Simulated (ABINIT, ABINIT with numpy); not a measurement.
# Zero-point renormalisation of the gap of BP (scaled on purpose to 1.04 of the tabulated volume) by perturbation theory, part 2 of 2

Wanted: Fan–Migdal and Debye–Waller terms at the band edges of BP (scaled on purpose to 1.04 of the tabulated volume), and their convergence with the wavevector mesh.

ABINIT 10.8.3; DFT LDA, scalar-relativistic, plane waves, PseudoDojo norm-conserving pseudopotentials.

So far. Step 3 (Linear response on the coarse mesh): The ε∞ is isotropic, 9.51. Step 6 (The electron–phonon self-energy, k-mesh 8×8×8, fine …): On the mass shell the zero-point shift moves by +13 meV from the mesh before. The band edge has moved to another point of the mesh, so part of the change comes from another state.

## 7. Self-energy, k-mesh 16×16×16, fine mesh 16×16×16

A denser mesh for the sum, with the potentials interpolated from the coarse one.

Contents of eph_q16.abi:

```
# electron-phonon self-energy
optdriver 7
eph_task 4
getddb_filepath "merged_DDB"
getdvdb_filepath "merged_DVDB"
getwfk_filepath "nscf16_14o_WFK"
getpot_filepath "gso_POT"
ddb_ngqpt 4 4 4
eph_ngqpt_fine 16 16 16
eph_stern 1
eph_intmeth 1
zcut 0.01 eV
tmesh 0.0 100.0 9
gw_qprange 0
symsigma 1
eph_frohl_ntheta 12
nfreqsp 241
freqspmax 2.4 eV
prtphdos 0
mixprec 1
boxcutmin 1.1
tolwfr 1.0d-14

# basis, mesh and filling
ecut 38.0
ngkpt 16 16 16
nshiftk 1
shiftk 0.0 0.0 0.0
istwfk *1
occopt 1
nband 14
nstep 100
diemac 9.0
prtebands 0
prtgsr 0

# cell and atoms
acell 3*1.0 Angstrom
rprim 
    -2.298858687 0.0 2.298858687
    0.0 2.298858687 2.298858687
    -2.298858687 2.298858687 0.0
ntypat 2
znucl 5 15
natom 2
typat 1 2
xred 
    0.0 0.0 0.0
    0.25 0.25 0.25
pp_dirpath "./pseudo"
pseudos "B.upf, P.upf"
```

Command:

```console
OMP_NUM_THREADS=1 mpirun -n 4 abinit eph_q16.abi > eph_q16.log
```

Numbers of over 12 decimals in the logs are rounded to 6 here.

The log of the run:

```text
- input  file    -> eph_q16.abi
- output file    -> eph_q16.abo
- root for input  files -> eph_q16i
- root for output files -> eph_q16o

 Symmetries : space group F-4 3 m (#216); Bravais cF (face-center cubic)
================================================================================
 Values of the parameters that define the memory need of the present run
     intxc =       0    ionmov =       0      iscf =       7    lmnmax =       6
     lnmax =       6     mgfft =      20  mpssoang =       3    mqgrid =    3001
[...]
tolwfr      1.00000000E-14
            tmesh      0.00000000E+00  1.00000000E+02  9.00000000E+00
            typat      1  2
           xangst      0.0000000000E+00  0.0000000000E+00  0.0000000000E+00
[...]
xcart      0.0000000000E+00  0.0000000000E+00  0.0000000000E+00
                      -2.1721066603E+00  2.1721066603E+00  2.1721066603E+00
             xred      0.0000000000E+00  0.0000000000E+00  0.0000000000E+00
                       2.5000000000E-01  2.5000000000E-01  2.5000000000E-01
             zcut      3.67493222E-04 Hartree
            znucl        5.00000   15.00000

================================================================================
```

Run time: 71 s. Hardware: 4 MPI ranks of Intel Xeon at 2.70GHz, shared host; peak memory 0.12 GiB; 4.7 min of CPU time.

Bands 1 to 4 are filled; E_QP and Z are left blank where the level sits near a pole and the linearised equation fails. Self energy, by row:

| T (K) | k1 | k2 | k3 | band | E_KS (eV) | E_QP (eV) | E_QP - E_KS (eV) | Re Sigma(E_KS) (eV) | Im Sigma(E_KS) (eV) | Z | Fan-Migdal (eV) | Debye-Waller (eV) |
| --- | --- | --- | --- | --- | --- | --- | --- | --- | --- | --- | --- | --- |
| 0 | 0 | 0 | 0 | 2 | 6.805 | 6.859 | 0.054 | 0.058 | -0.001 | 0.923 | -0.724 | 0.782 |
| 0 | 0 | 0 | 0 | 3 | 6.805 | 6.859 | 0.054 | 0.058 | -0.001 | 0.923 | -0.724 | 0.782 |
| 0 | 0 | 0 | 0 | 4 | 6.805 | 6.859 | 0.054 | 0.058 | -0.001 | 0.923 | -0.724 | 0.782 |
| 0 | 0 | 0 | 0 | 5 | 10.13 | 10.07 | -0.067 | -0.086 | -0.085 | 0.788 | -0.581 | 0.496 |
| 0 | 0 | 0 | 0 | 6 | 10.13 | 10.07 | -0.067 | -0.086 | -0.085 | 0.788 | -0.581 | 0.496 |
| 0 | 0 | 0 | 0 | 7 | 10.13 | 10.07 | -0.067 | -0.086 | -0.085 | 0.788 | -0.581 | 0.496 |
| 300 | 0 | 0 | 0 | 2 | 6.805 | 6.87 | 0.065 | 0.068 | -0.002 | 0.96 | -1.061 | 1.129 |
| 300 | 0 | 0 | 0 | 3 | 6.805 | 6.87 | 0.065 | 0.068 | -0.002 | 0.96 | -1.061 | 1.129 |
| 300 | 0 | 0 | 0 | 4 | 6.805 | 6.87 | 0.065 | 0.068 | -0.002 | 0.96 | -1.061 | 1.129 |
| 300 | 0 | 0 | 0 | 5 | 10.13 | 10.03 | -0.1 | -0.098 | -0.103 | 1.019 | -0.835 | 0.737 |
| 300 | 0 | 0 | 0 | 6 | 10.13 | 10.03 | -0.1 | -0.098 | -0.103 | 1.019 | -0.835 | 0.737 |
| 300 | 0 | 0 | 0 | 7 | 10.13 | 10.03 | -0.1 | -0.098 | -0.103 | 1.019 | -0.835 | 0.737 |
| 600 | 0 | 0 | 0 | 2 | 6.805 | - | - | 0.101 | -0.008 | - | -1.738 | 1.838 |
| 600 | 0 | 0 | 0 | 3 | 6.805 | - | - | 0.101 | -0.008 | - | -1.738 | 1.838 |
| 600 | 0 | 0 | 0 | 4 | 6.805 | - | - | 0.101 | -0.008 | - | -1.738 | 1.838 |
| 600 | 0 | 0 | 0 | 5 | 10.13 | - | - | -0.141 | -0.159 | - | -1.359 | 1.218 |
| 600 | 0 | 0 | 0 | 6 | 10.13 | - | - | -0.141 | -0.159 | - | -1.359 | 1.218 |
| 600 | 0 | 0 | 0 | 7 | 10.13 | - | - | -0.141 | -0.159 | - | -1.359 | 1.218 |
| 0 | 0.4375 | 0.4375 | 0 | 3 | 2.927 | - | - | -0.02 | -0.043 | - | -0.536 | 0.516 |
| 0 | 0.4375 | 0.4375 | 0 | 4 | 2.927 | - | - | -0.02 | -0.043 | - | -0.536 | 0.516 |
| 0 | 0.4375 | 0.4375 | 0 | 5 | 8.067 | 8.02 | -0.047 | -0.05 | -0.001 | 0.943 | -0.243 | 0.193 |
| 300 | 0.4375 | 0.4375 | 0 | 3 | 2.927 | - | - | -0.02 | -0.055 | - | -0.768 | 0.748 |
| 300 | 0.4375 | 0.4375 | 0 | 4 | 2.927 | - | - | -0.02 | -0.055 | - | -0.768 | 0.748 |
| 300 | 0.4375 | 0.4375 | 0 | 5 | 8.067 | 8.011 | -0.056 | -0.06 | -0.001 | 0.941 | -0.356 | 0.296 |
| 600 | 0.4375 | 0.4375 | 0 | 3 | 2.927 | - | - | -0.028 | -0.082 | - | -1.249 | 1.221 |
| 600 | 0.4375 | 0.4375 | 0 | 4 | 2.927 | - | - | -0.028 | -0.082 | - | -1.249 | 1.221 |
| 600 | 0.4375 | 0.4375 | 0 | 5 | 8.067 | 7.986 | -0.081 | -0.089 | -0.003 | 0.913 | -0.585 | 0.496 |

Non-adiabatic Allen-Heine-Cardona theory, fixed cell. Shift of the fundamental gap, on the mass shell against temperature:

| temperature (K) | shift of the fundamental gap, on the mass shell (meV) |
| --- | --- |
| 0 | -108 |
| 100 | -110 |
| 200 | -116 |
| 300 | -128 |
| 400 | -145 |
| 500 | -166 |
| 600 | -190 |
| 700 | -214 |
| 800 | -240 |

On the mass shell the zero-point shift moves by +3 meV from the mesh before. The band edge has moved to another point of the mesh, so part of the change comes from another state.

## 8. Bands for the sum, k-mesh 24×24×24

The geometry of step 4 again, with the k-mesh changed.

Contents of nscf24_14.abi:

```
# bands on the mesh of the sum
iscf -2
getden_filepath "gso_DEN"
tolwfr 1.0d-16
nbdbuf 4
prtwf 1

# basis, mesh and filling
ecut 38.0
ngkpt 24 24 24
nshiftk 1
shiftk 0.0 0.0 0.0
istwfk *1
occopt 1
nband 18
nstep 100
diemac 9.0
prtebands 0
prtgsr 0

# cell and atoms
acell 3*1.0 Angstrom
rprim 
    -2.298858687 0.0 2.298858687
    0.0 2.298858687 2.298858687
    -2.298858687 2.298858687 0.0
ntypat 2
znucl 5 15
natom 2
typat 1 2
xred 
    0.0 0.0 0.0
    0.25 0.25 0.25
pp_dirpath "./pseudo"
pseudos "B.upf, P.upf"
```

The mesh is denser.

Command:

```console
OMP_NUM_THREADS=1 mpirun -n 4 abinit nscf24_14.abi > nscf24_14.log
```

The log of the run:

```text
- input  file    -> nscf24_14.abi
- output file    -> nscf24_14.abo
- root for input  files -> nscf24_14i
- root for output files -> nscf24_14o

 Symmetries : space group F-4 3 m (#216); Bravais cF (face-center cubic)
================================================================================
 Values of the parameters that define the memory need of the present run
     intxc =       0    ionmov =       0      iscf =      -2    lmnmax =       6
     lnmax =       6     mgfft =      36  mpssoang =       3    mqgrid =    3001
[...]
[...]
                       outvars : Printing only first  50 k-points.
           xangst      0.0000000000E+00  0.0000000000E+00  0.0000000000E+00
[...]
xcart      0.0000000000E+00  0.0000000000E+00  0.0000000000E+00
                      -2.1721066603E+00  2.1721066603E+00  2.1721066603E+00
             xred      0.0000000000E+00  0.0000000000E+00  0.0000000000E+00
                       2.5000000000E-01  2.5000000000E-01  2.5000000000E-01
            znucl        5.00000   15.00000

================================================================================
```

The job ended after 91 s (4 MPI ranks; peak memory 0.12 GiB).

Numbers from this step:

```
gap on the mesh of this run : 1.243 eV
```

Against step 4 (now k-mesh 24×24×24), the gap on the mesh of this run goes from 1.38 eV to 1.24 eV.

## 9. The electron–phonon self-energy, k-mesh 24×24×24, fine mesh 24×24×24

A denser mesh for the sum, with the potentials interpolated from the coarse one.

eph_q24.abi, as its differences from eph_q16.abi of step 7:

```diff
@@ -5,6 +5,6 @@
 getdvdb_filepath "merged_DVDB"
-getwfk_filepath "nscf16_14o_WFK"
+getwfk_filepath "nscf24_14o_WFK"
 getpot_filepath "gso_POT"
 ddb_ngqpt 4 4 4
-eph_ngqpt_fine 16 16 16
+eph_ngqpt_fine 24 24 24
 eph_stern 1
@@ -25,3 +25,3 @@
 ecut 38.0
-ngkpt 16 16 16
+ngkpt 24 24 24
 nshiftk 1
```

Command:

```console
OMP_NUM_THREADS=1 mpirun -n 4 abinit eph_q24.abi > eph_q24.log
```

The log of the run:

```text
- input  file    -> eph_q24.abi
- output file    -> eph_q24.abo
- root for input  files -> eph_q24i
- root for output files -> eph_q24o

 Symmetries : space group F-4 3 m (#216); Bravais cF (face-center cubic)
================================================================================
 Values of the parameters that define the memory need of the present run
     intxc =       0    ionmov =       0      iscf =       7    lmnmax =       6
     lnmax =       6     mgfft =      20  mpssoang =       3    mqgrid =    3001
[...]
tolwfr      1.00000000E-14
            tmesh      0.00000000E+00  1.00000000E+02  9.00000000E+00
            typat      1  2
           xangst      0.0000000000E+00  0.0000000000E+00  0.0000000000E+00
[...]
xcart      0.0000000000E+00  0.0000000000E+00  0.0000000000E+00
                      -2.1721066603E+00  2.1721066603E+00  2.1721066603E+00
             xred      0.0000000000E+00  0.0000000000E+00  0.0000000000E+00
                       2.5000000000E-01  2.5000000000E-01  2.5000000000E-01
             zcut      3.67493222E-04 Hartree
            znucl        5.00000   15.00000

================================================================================
```

Wall time 4 min (4 MPI ranks); peak memory 0.18 GiB.

Bands 1 to 4 are filled; E_QP and Z are left blank where the level sits near a pole and the linearised equation fails. Self energy, by row:

| T (K) | k1 | k2 | k3 | band | E_KS (eV) | E_QP (eV) | E_QP - E_KS (eV) | Re Sigma(E_KS) (eV) | Im Sigma(E_KS) (eV) | Z | Fan-Migdal (eV) | Debye-Waller (eV) |
| --- | --- | --- | --- | --- | --- | --- | --- | --- | --- | --- | --- | --- |
| 0 | 0 | 0 | 0 | 2 | 6.805 | 6.859 | 0.054 | 0.059 | -0.001 | 0.924 | -0.725 | 0.783 |
| 0 | 0 | 0 | 0 | 3 | 6.805 | 6.859 | 0.054 | 0.059 | -0.001 | 0.924 | -0.725 | 0.783 |
| 0 | 0 | 0 | 0 | 4 | 6.805 | 6.859 | 0.054 | 0.059 | -0.001 | 0.924 | -0.725 | 0.783 |
| 0 | 0 | 0 | 0 | 5 | 10.13 | - | - | -0.062 | -0.088 | - | -0.558 | 0.496 |
| 0 | 0 | 0 | 0 | 6 | 10.13 | - | - | -0.062 | -0.088 | - | -0.558 | 0.496 |
| 0 | 0 | 0 | 0 | 7 | 10.13 | - | - | -0.062 | -0.088 | - | -0.558 | 0.496 |
| 300 | 0 | 0 | 0 | 2 | 6.805 | 6.866 | 0.061 | 0.068 | -0.001 | 0.896 | -1.073 | 1.142 |
| 300 | 0 | 0 | 0 | 3 | 6.805 | 6.866 | 0.061 | 0.068 | -0.001 | 0.896 | -1.073 | 1.142 |
| 300 | 0 | 0 | 0 | 4 | 6.805 | 6.866 | 0.061 | 0.068 | -0.001 | 0.896 | -1.073 | 1.142 |
| 300 | 0 | 0 | 0 | 5 | 10.13 | - | - | -0.072 | -0.104 | - | -0.817 | 0.745 |
| 300 | 0 | 0 | 0 | 6 | 10.13 | - | - | -0.072 | -0.104 | - | -0.817 | 0.745 |
| 300 | 0 | 0 | 0 | 7 | 10.13 | - | - | -0.072 | -0.104 | - | -0.817 | 0.745 |
| 600 | 0 | 0 | 0 | 2 | 6.805 | 6.886 | 0.081 | 0.099 | -0.002 | 0.82 | -1.765 | 1.863 |
| 600 | 0 | 0 | 0 | 3 | 6.805 | 6.886 | 0.081 | 0.099 | -0.002 | 0.82 | -1.765 | 1.863 |
| 600 | 0 | 0 | 0 | 4 | 6.805 | 6.886 | 0.081 | 0.099 | -0.002 | 0.82 | -1.765 | 1.863 |
| 600 | 0 | 0 | 0 | 5 | 10.13 | 10.04 | -0.089 | -0.101 | -0.15 | 0.883 | -1.336 | 1.235 |
| 600 | 0 | 0 | 0 | 6 | 10.13 | 10.04 | -0.089 | -0.101 | -0.15 | 0.883 | -1.336 | 1.235 |
| 600 | 0 | 0 | 0 | 7 | 10.13 | 10.04 | -0.089 | -0.101 | -0.15 | 0.883 | -1.336 | 1.235 |
| 0 | 0.4167 | 0.4167 | 0 | 3 | 2.993 | - | - | 0.002 | -0.056 | - | -0.517 | 0.519 |
| 0 | 0.4167 | 0.4167 | 0 | 4 | 2.993 | - | - | 0.002 | -0.056 | - | -0.517 | 0.519 |
| 0 | 0.4167 | 0.4167 | 0 | 5 | 8.048 | 8.001 | -0.047 | -0.049 | 0 | 0.954 | -0.263 | 0.214 |
| 300 | 0.4167 | 0.4167 | 0 | 3 | 2.993 | - | - | 0.007 | -0.071 | - | -0.752 | 0.76 |
| 300 | 0.4167 | 0.4167 | 0 | 4 | 2.993 | - | - | 0.007 | -0.071 | - | -0.752 | 0.76 |
| 300 | 0.4167 | 0.4167 | 0 | 5 | 8.048 | 7.993 | -0.055 | -0.059 | -0.001 | 0.932 | -0.387 | 0.328 |
| 600 | 0.4167 | 0.4167 | 0 | 3 | 2.993 | - | - | 0.013 | -0.109 | - | -1.23 | 1.243 |
| 600 | 0.4167 | 0.4167 | 0 | 4 | 2.993 | - | - | 0.013 | -0.109 | - | -1.23 | 1.243 |
| 600 | 0.4167 | 0.4167 | 0 | 5 | 8.048 | 7.97 | -0.078 | -0.088 | -0.002 | 0.884 | -0.638 | 0.55 |

Non-adiabatic Allen-Heine-Cardona theory, fixed cell. Shift of the fundamental gap, on the mass shell against temperature:

| temperature (K) | shift of the fundamental gap, on the mass shell (meV) |
| --- | --- |
| 0 | -108 |
| 100 | -109 |
| 200 | -115 |
| 300 | -127 |
| 400 | -144 |
| 500 | -164 |
| 600 | -187 |
| 700 | -211 |
| 800 | -235 |

On the mass shell the zero-point shift moves by +0 meV from the mesh before. The band edge has moved to another point of the mesh, so part of the change comes from another state.

## 10. Self-energy on 24×24×24, no Fröhlich term, k-mesh 24×24×24, fine mesh 24×24×24

eph_q24-nofrohl.abi, as its differences from eph_q24.abi of step 9:

```diff
@@ -15,3 +15,3 @@
 symsigma 1
-eph_frohl_ntheta 12
+eph_frohl_ntheta 0
 nfreqsp 241
```

Command:

```console
OMP_NUM_THREADS=1 mpirun -n 4 abinit eph_q24-nofrohl.abi > eph_q24-nofrohl.log
```

The log of the run:

```text
- input  file    -> eph_q24-nofrohl.abi
- output file    -> eph_q24-nofrohl.abo
- root for input  files -> eph_q24-nofrohli
- root for output files -> eph_q24-nofrohlo

 Symmetries : space group F-4 3 m (#216); Bravais cF (face-center cubic)
================================================================================
 Values of the parameters that define the memory need of the present run
     intxc =       0    ionmov =       0      iscf =       7    lmnmax =       6
     lnmax =       6     mgfft =      20  mpssoang =       3    mqgrid =    3001
[...]
tolwfr      1.00000000E-14
            tmesh      0.00000000E+00  1.00000000E+02  9.00000000E+00
            typat      1  2
           xangst      0.0000000000E+00  0.0000000000E+00  0.0000000000E+00
[...]
xcart      0.0000000000E+00  0.0000000000E+00  0.0000000000E+00
                      -2.1721066603E+00  2.1721066603E+00  2.1721066603E+00
             xred      0.0000000000E+00  0.0000000000E+00  0.0000000000E+00
                       2.5000000000E-01  2.5000000000E-01  2.5000000000E-01
             zcut      3.67493222E-04 Hartree
            znucl        5.00000   15.00000

================================================================================
```

Run time: 4 min. Hardware: 4 MPI ranks; peak memory 0.18 GiB; 16 min of CPU time.

Bands 1 to 4 are filled; E_QP and Z are left blank where the level sits near a pole and the linearised equation fails. Self energy, by row:

| T (K) | k1 | k2 | k3 | band | E_KS (eV) | E_QP (eV) | E_QP - E_KS (eV) | Re Sigma(E_KS) (eV) | Im Sigma(E_KS) (eV) | Z | Fan-Migdal (eV) | Debye-Waller (eV) |
| --- | --- | --- | --- | --- | --- | --- | --- | --- | --- | --- | --- | --- |
| 0 | 0 | 0 | 0 | 2 | 6.805 | 6.859 | 0.054 | 0.059 | -0.001 | 0.924 | -0.725 | 0.783 |
| 0 | 0 | 0 | 0 | 3 | 6.805 | 6.859 | 0.054 | 0.059 | -0.001 | 0.924 | -0.725 | 0.783 |
| 0 | 0 | 0 | 0 | 4 | 6.805 | 6.859 | 0.054 | 0.059 | -0.001 | 0.924 | -0.725 | 0.783 |
| 0 | 0 | 0 | 0 | 5 | 10.13 | - | - | -0.061 | -0.088 | - | -0.558 | 0.496 |
| 0 | 0 | 0 | 0 | 6 | 10.13 | - | - | -0.061 | -0.088 | - | -0.558 | 0.496 |
| 0 | 0 | 0 | 0 | 7 | 10.13 | - | - | -0.061 | -0.088 | - | -0.558 | 0.496 |
| 300 | 0 | 0 | 0 | 2 | 6.805 | 6.866 | 0.061 | 0.068 | -0.001 | 0.896 | -1.073 | 1.142 |
| 300 | 0 | 0 | 0 | 3 | 6.805 | 6.866 | 0.061 | 0.068 | -0.001 | 0.896 | -1.073 | 1.142 |
| 300 | 0 | 0 | 0 | 4 | 6.805 | 6.866 | 0.061 | 0.068 | -0.001 | 0.896 | -1.073 | 1.142 |
| 300 | 0 | 0 | 0 | 5 | 10.13 | - | - | -0.072 | -0.104 | - | -0.817 | 0.745 |
| 300 | 0 | 0 | 0 | 6 | 10.13 | - | - | -0.072 | -0.104 | - | -0.817 | 0.745 |
| 300 | 0 | 0 | 0 | 7 | 10.13 | - | - | -0.072 | -0.104 | - | -0.817 | 0.745 |
| 600 | 0 | 0 | 0 | 2 | 6.805 | 6.886 | 0.081 | 0.099 | -0.002 | 0.82 | -1.765 | 1.863 |
| 600 | 0 | 0 | 0 | 3 | 6.805 | 6.886 | 0.081 | 0.099 | -0.002 | 0.82 | -1.765 | 1.863 |
| 600 | 0 | 0 | 0 | 4 | 6.805 | 6.886 | 0.081 | 0.099 | -0.002 | 0.82 | -1.765 | 1.863 |
| 600 | 0 | 0 | 0 | 5 | 10.13 | 10.04 | -0.089 | -0.1 | -0.15 | 0.883 | -1.336 | 1.235 |
| 600 | 0 | 0 | 0 | 6 | 10.13 | 10.04 | -0.089 | -0.1 | -0.15 | 0.883 | -1.336 | 1.235 |
| 600 | 0 | 0 | 0 | 7 | 10.13 | 10.04 | -0.089 | -0.1 | -0.15 | 0.883 | -1.336 | 1.235 |
| 0 | 0.4167 | 0.4167 | 0 | 3 | 2.993 | - | - | 0.002 | -0.056 | - | -0.517 | 0.519 |
| 0 | 0.4167 | 0.4167 | 0 | 4 | 2.993 | - | - | 0.002 | -0.056 | - | -0.517 | 0.519 |
| 0 | 0.4167 | 0.4167 | 0 | 5 | 8.048 | 8.002 | -0.047 | -0.049 | 0 | 0.954 | -0.263 | 0.214 |
| 300 | 0.4167 | 0.4167 | 0 | 3 | 2.993 | - | - | 0.007 | -0.071 | - | -0.752 | 0.76 |
| 300 | 0.4167 | 0.4167 | 0 | 4 | 2.993 | - | - | 0.007 | -0.071 | - | -0.752 | 0.76 |
| 300 | 0.4167 | 0.4167 | 0 | 5 | 8.048 | 7.994 | -0.055 | -0.059 | -0.001 | 0.932 | -0.387 | 0.328 |
| 600 | 0.4167 | 0.4167 | 0 | 3 | 2.993 | - | - | 0.013 | -0.109 | - | -1.23 | 1.243 |
| 600 | 0.4167 | 0.4167 | 0 | 4 | 2.993 | - | - | 0.013 | -0.109 | - | -1.23 | 1.243 |
| 600 | 0.4167 | 0.4167 | 0 | 5 | 8.048 | 7.971 | -0.078 | -0.088 | -0.002 | 0.884 | -0.638 | 0.55 |

Non-adiabatic Allen-Heine-Cardona theory, fixed cell. Table of shift of the fundamental gap, on the mass shell by temperature:

| temperature (K) | shift of the fundamental gap, on the mass shell (meV) |
| --- | --- |
| 0 | -108 |
| 100 | -109 |
| 200 | -115 |
| 300 | -127 |
| 400 | -144 |
| 500 | -164 |
| 600 | -187 |
| 700 | -210 |
| 800 | -235 |

This run: without the analytic Froehlich term at the zone centre.

## 11. Convergence with the mesh

This step: DFT LDA, scalar-relativistic, plane waves, PseudoDojo norm-conserving pseudopotentials (ABINIT with numpy post-processing).

Hardware: a CPU of Intel Xeon at 2.70GHz, shared host.

Fundamental gap on each mesh; potentials interpolated from the coarse mesh. Series, by row:

| mesh of the sum | Kohn-Sham gap (eV) | zero-point shift, linearised quasiparticle equation (meV) | zero-point shift on the mass shell (meV) | the same without the Froehlich term at the zone centre (meV) | shift at 300 K on the mass shell (meV) | CPU time with the phonons (s) |
| --- | --- | --- | --- | --- | --- | --- |
| 4x4x4 | 1.385 | -83 | -124 | -174 | -138 | 5713 |
| 8x8x8 | 1.268 | -99 | -111 | -116 | -127 | 5795 |
| 16x16x16 | 1.262 | -101 | -108 | -109 | -128 | 6123 |
| 24x24x24 | 1.243 | -101 | -108 | -108 | -127 | 6999 |

## 12. Outcome

```json
{
  "Kohn–Sham gap": "1.24 eV",
  "zero-point shift of the gap, 4×4×4 wavevectors": "-124 meV on the mass shell, -83 meV linearised",
  "zero-point shift of the gap, 8×8×8 wavevectors": "-111 meV on the mass shell, -99 meV linearised",
  "zero-point shift of the gap, 16×16×16 wavevectors": "-108 meV on the mass shell, -101 meV linearised",
  "zero-point shift of the gap, 24×24×24 wavevectors": "-108 meV on the mass shell, -101 meV linearised",
  "shift at 300 K, densest mesh": "-127 meV"
}
```

**Reading.** Zero-point motion shifts the gap of BP (scaled on purpose to 1.04 of the tabulated volume) by -108 meV on the densest mesh, 9 % of the Kohn–Sham gap, and heating to 300 K adds -19 meV. The cell is of space group F-43m, at a pressure of -11 GPa at this level. On the densest mesh the valence top moves by +59 meV and the conduction bottom by -49 meV at 0 K. The last refinement of the mesh changed the shift by +0 meV, which is small against the shift. On the 4×4×4, 8×8×8 and 16×16×16 mesh the band edge falls on another point than on the densest one, so the state is not quite the same. Thermal expansion and anharmonic terms are left out, and cutoffs and meshes are modest. On the mass shell means the self-energy taken at the Kohn–Sham level; linearised means that value times the weight Z.

[Launcher and loader lines and one remark on files are left out of these logs.]

[Logs are printed without paths, hosts, clocks, repeated set-up lines and the standing remarks that a program may print on its own settings, such as how far it seeks lower states.]

[Hosts, paths, dates, database ids (printed as entryN), source tags and the programs' standing remarks are cut or masked in the printed files.]
